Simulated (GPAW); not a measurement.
# Quasiparticle gap of MoSe2 (P6_3/mmc) in GPAW, part 2 of 2

Aim: the G0W0 gap of MoSe2 (P6_3/mmc) on PBE, step by step.

GPAW 26.7.0; PBE and many-body steps on it, plane waves. Known limits of the many-body steps: not at the basis limit; no spin-orbit coupling; coarse k mesh.

So far. Step 3 (Bands along the symmetry lines): The gap is 0.869 eV, as in the run before at this level. Step 4 (Empty states on the mesh, 6×6×1 mesh, 785 bands): On this mesh the gap is 0.869 eV.

The database entry behind the starting cell has ideal inner coordinates that were not refined, so it need not match the best structure at ambient conditions.

### 5. Screening and self-energy, 6×6×1 mesh, 360 bands, screening to 120 eV

G0W0 replaces the xc potential by the self-energy, built once from these orbitals. Only a window of levels is corrected, while the sums run over the empty bands that the input names.

This step: G0W0 on PBE, plane waves, PAW.

The input, run.py:

```python
import json
import numpy as np
from gpaw.mpi import world
from gpaw.response.g0w0 import G0W0

gw = G0W0('full.gpw',
    filename='gw',
    kpts=[0, 4],
    bands=(24, 28),
    ecut=120,
    nbands=360,
    integrate_gamma='WS',
    ppa=True)
gw.calculate()
res = {mode: {k: v for k, v in r.items() if k != 'sigma_eskwn'}
       for mode, r in gw.all_results.items()}

if world.rank == 0:
    with open('result.json', 'w') as f:
        json.dump(res, f, default=lambda x: x.tolist())
```

On the command line:

```bash
mpirun -n 4 gpaw python run.py
```

Numbers of over 12 decimals in the logs are rounded to 6 here.

Output:

```text
Using integrator: PointIntegrator
FrequencyGridDescriptor(from 0.000+0.000j to 0.000+27.211j eV, 2 points)
Nonperiodic BCs:  [False False False]
Using integrator: PointIntegrator
FrequencyGridDescriptor(from 0.000+0.000j to 0.000+27.211j eV, 2 points)
Nonperiodic BCs:  [False False False]
  ___  _ _ _
 |   || | | |
 | | || | | |
 |__ ||_____|
 |___|

BZ k-points: Symmetries present (total): 12

  [... matrices ...]
36 k-points: 6 x 6 x 1 Monkhorst-Pack grid + [1/12,1/12,0.000000]
7 k-points in the irreducible part of the Brillouin zone
       k-points in crystal coordinates                weights
   0:     0.00000000    0.00000000    0.00000000          1/36
   1:     0.16666667    0.00000000    0.00000000          6/36
   2:     0.33333333   -0.16666667    0.00000000          6/36
   3:     0.33333333    0.00000000    0.00000000          6/36
   4:     0.33333333    0.33333333    0.00000000          2/36
   5:     0.50000000    0.33333333    0.00000000         12/36
   6:     0.50000000    0.50000000    0.00000000          3/36

Distributing spins, k-points and bands (1 x 2 x 4) over 4 processes
Number of blocks: 1

Quasi particle states:
k-points (IBZ indices): [0, 4]
Band range: (24, 28)
  [... matrices ...]
Computational parameters:
Plane wave cut-off: 120 eV
Number of bands: 360
Coulomb cutoff: None
Broadening: 0.1 eV

fxc modes: GW
Kernel: RPA
Using Godby-Needs plasmon-pole approximation:
  Fitting energy: i*E0, E0 = 1.000 Hartree
Summing all q:

Calculating screened Coulomb potential
No Coulomb truncation
FrequencyGridDescriptor(from 0.000+0.000j to 0.000+27.211j eV, 2 points)
Removing empty qpoint cache files...

Calculating chi0 body with:
    Ground state adapter containing:
    Number of spins: 1
    Number of kpoints: 36
    Number of irreducible kpoints: 7
    Number of completely occupied states: 26
    Number of partially occupied states: 26
    Occupied states memory: 8.2265625 M / cpu

    Linear response parametrization:
    q_c: [1.3877787807814457e-17, 1.3877787807814457e-17, 0.0]
    Number of frequency points: 2
    Planewave cutoff: 120.0
    Number of bands: 360
    Number of planewaves: 341
    Broadening (eta): 1e-06
    comm.size: 4
    kncomm.size: 4
    blockcomm.size: 1

    Memory estimate of potentially large arrays:
        chi0_wGG: 3.548615 M / cpu
Integrating chi0 body.

Symmetries of q_c:
    Direct symmetries (Uq -> q): 12
    Indirect symmetries (TUq -> q): 0
In total 12 allowed symmetries.

  [... matrices ...]
7 groups of equivalent kpoints. 80.555556% reduction.

Integral kind: response function
Integrating chi0 head and wings.

Symmetries of q_c:
    Direct symmetries (Uq -> q): 12
    Indirect symmetries (TUq -> q): 0
In total 12 allowed symmetries.

  [... matrices ...]
7 groups of equivalent kpoints. 80.555556% reduction.

Integral kind: response function wings

Calculating chi0 body with:
    Ground state adapter containing:
    Number of spins: 1
    Number of kpoints: 36
    Number of irreducible kpoints: 7
    Number of completely occupied states: 26
    Number of partially occupied states: 26
[... the further q-points ...]

Results:
f:      Occupation numbers
eps:     KS-eigenvalues [eV]
vxc:     KS vxc [eV]
exx:     Exact exchange [eV]
sigma:   Self-energies [eV]
dsigma:  Self-energy derivatives
Z:       Renormalization factors
qp:      QP-energies [eV]

k-point 0 (0): (0.000, 0.000, 0.000)                GW
band       f     eps     vxc     exx   sigma  dsigma       Z      qp
                                                                   GW
  24   1.000   7.571 -15.830 -17.943   1.636  -0.262   0.793   7.192
  25   1.000   8.447 -19.227 -19.626   0.816  -0.286   0.778   8.771
  26   0.000  10.848 -18.266 -13.870  -3.606  -0.271   0.787  11.470
  27   0.000  10.848 -18.266 -13.870  -3.606  -0.271   0.787  11.470

k-point 1 (4): (0.333, 0.333, 0.000)                GW
band       f     eps     vxc     exx   sigma  dsigma       Z      qp
                                                                   GW
  24   1.000   7.784 -18.453 -18.791   0.778  -0.289   0.776   8.126
  25   1.000   7.955 -19.052 -19.298   0.749  -0.290   0.775   8.345
  26   0.000   9.315 -20.344 -16.059  -3.096  -0.295   0.772  10.234
  27   0.000   9.315 -20.344 -16.059  -3.096  -0.295   0.772  10.234
```

The job ended after 4 min (4 MPI ranks of Arm Neoverse V1, shared host; peak memory 2.1 GiB; 16 min of CPU time).

This step gave:

```
G0W0 gap on the points computed              : 1.463 eV
least direct G0W0 gap on the computed points : 1.889 eV
Z at the valence top                         : 0.7778
Z at the conduction bottom                   : 0.7722
starting gap on the mesh                     : 0.8685 eV
k of the valence top                         : 0, 0, 0
k of the conduction bottom                   : 0.3333, 0.3333, 0
```

The gap on the mesh goes from 0.87 eV to 1.46 eV, a correction of +0.59 eV.

Limits: finite bands, cutoff and mesh; no spin-orbit coupling; coarse k mesh. v1 is the top filled band, c1 the lowest empty one. Levels before and after the correction, in eV, zero at the valence-band top of each column:

```tsv
	conduction bottom	valence top
Kohn-Sham	0.87	0.00
G0W0	1.46	0.00
```

```tsv
	level	energy (eV)
Kohn-Sham	Γ v2	-0.876
Kohn-Sham	Γ v1	0.000
Kohn-Sham	Γ c1-c2	2.401
Kohn-Sham	(0.333 0.333 0) v2	-0.662
Kohn-Sham	(0.333 0.333 0) v1	-0.492
Kohn-Sham	(0.333 0.333 0) c1-c2	0.869
G0W0	Γ v2	-1.579
G0W0	Γ v1	0.000
G0W0	Γ c1-c2	2.699
G0W0	(0.333 0.333 0) v2	-0.645
G0W0	(0.333 0.333 0) v1	-0.426
G0W0	(0.333 0.333 0) c1-c2	1.463
```

### 6. Where the time went

Times are wall times on 4 MPI ranks of Arm Neoverse V1, shared host, good to a factor of about two.

```tsv
step	time	share	memory (GiB)
ground state	17 s	5 %	0.79
bands along the symmetry lines	36 s	11 %	0.94
empty states on the mesh	46 s	14 %	2.8
screening and self-energy	4 min	71 %	2.1
```

### 7. What came out

```json
{
 "PBE gap": "0.87 eV, indirect",
 "G0W0 gap on the mesh": "1.46 eV",
 "GW settings": "6×6×1 mesh, 360 bands, screening to 120 eV, Godby-Needs plasmon pole",
 "known limits": "not at the basis limit; no spin-orbit coupling; coarse k mesh"
}
```

G0W0 moves the gap on the mesh from 0.87 eV to 1.46 eV (+0.59 eV), with Z of 0.78 and 0.77 at the edges. Only 2 of the mesh's irreducible points were corrected, so a valley elsewhere could overtake. The dearest step here is «screening and self-energy». Bands and cutoff are finite, so the gap is not at the basis limit. The miss can reach some tenths of an eV and take either sign; the mesh is an error of its own. These stock PAW sets were not made for GW; the filled d or f shell of Se lies in the frozen core, which bears on start and correction. In the G0W0 run levels were corrected at 2 k points alone, so a gap called «on the mesh» is the least over those, and an edge elsewhere would be missed. The 6×6×1 mesh is coarse for this cell, which bears on the long-range parts of exchange and screening. The many-body steps are scalar-relativistic: spin-orbit coupling is not in them.

[Paths, hosts, dates, memory and timing lines, banners, echoed tables and standing remarks are left out of the program output.]

[Logs are printed without paths, hosts, clocks, repeated set-up lines and the standing remarks that a program may print on its own settings, such as how far it seeks lower states.]

[Runs of the session that timed out or met a known fault of the program may be left out.]

[Hosts, paths, dates, database ids (printed as entryN), source tags and the programs' standing remarks are cut or masked in the printed files.]
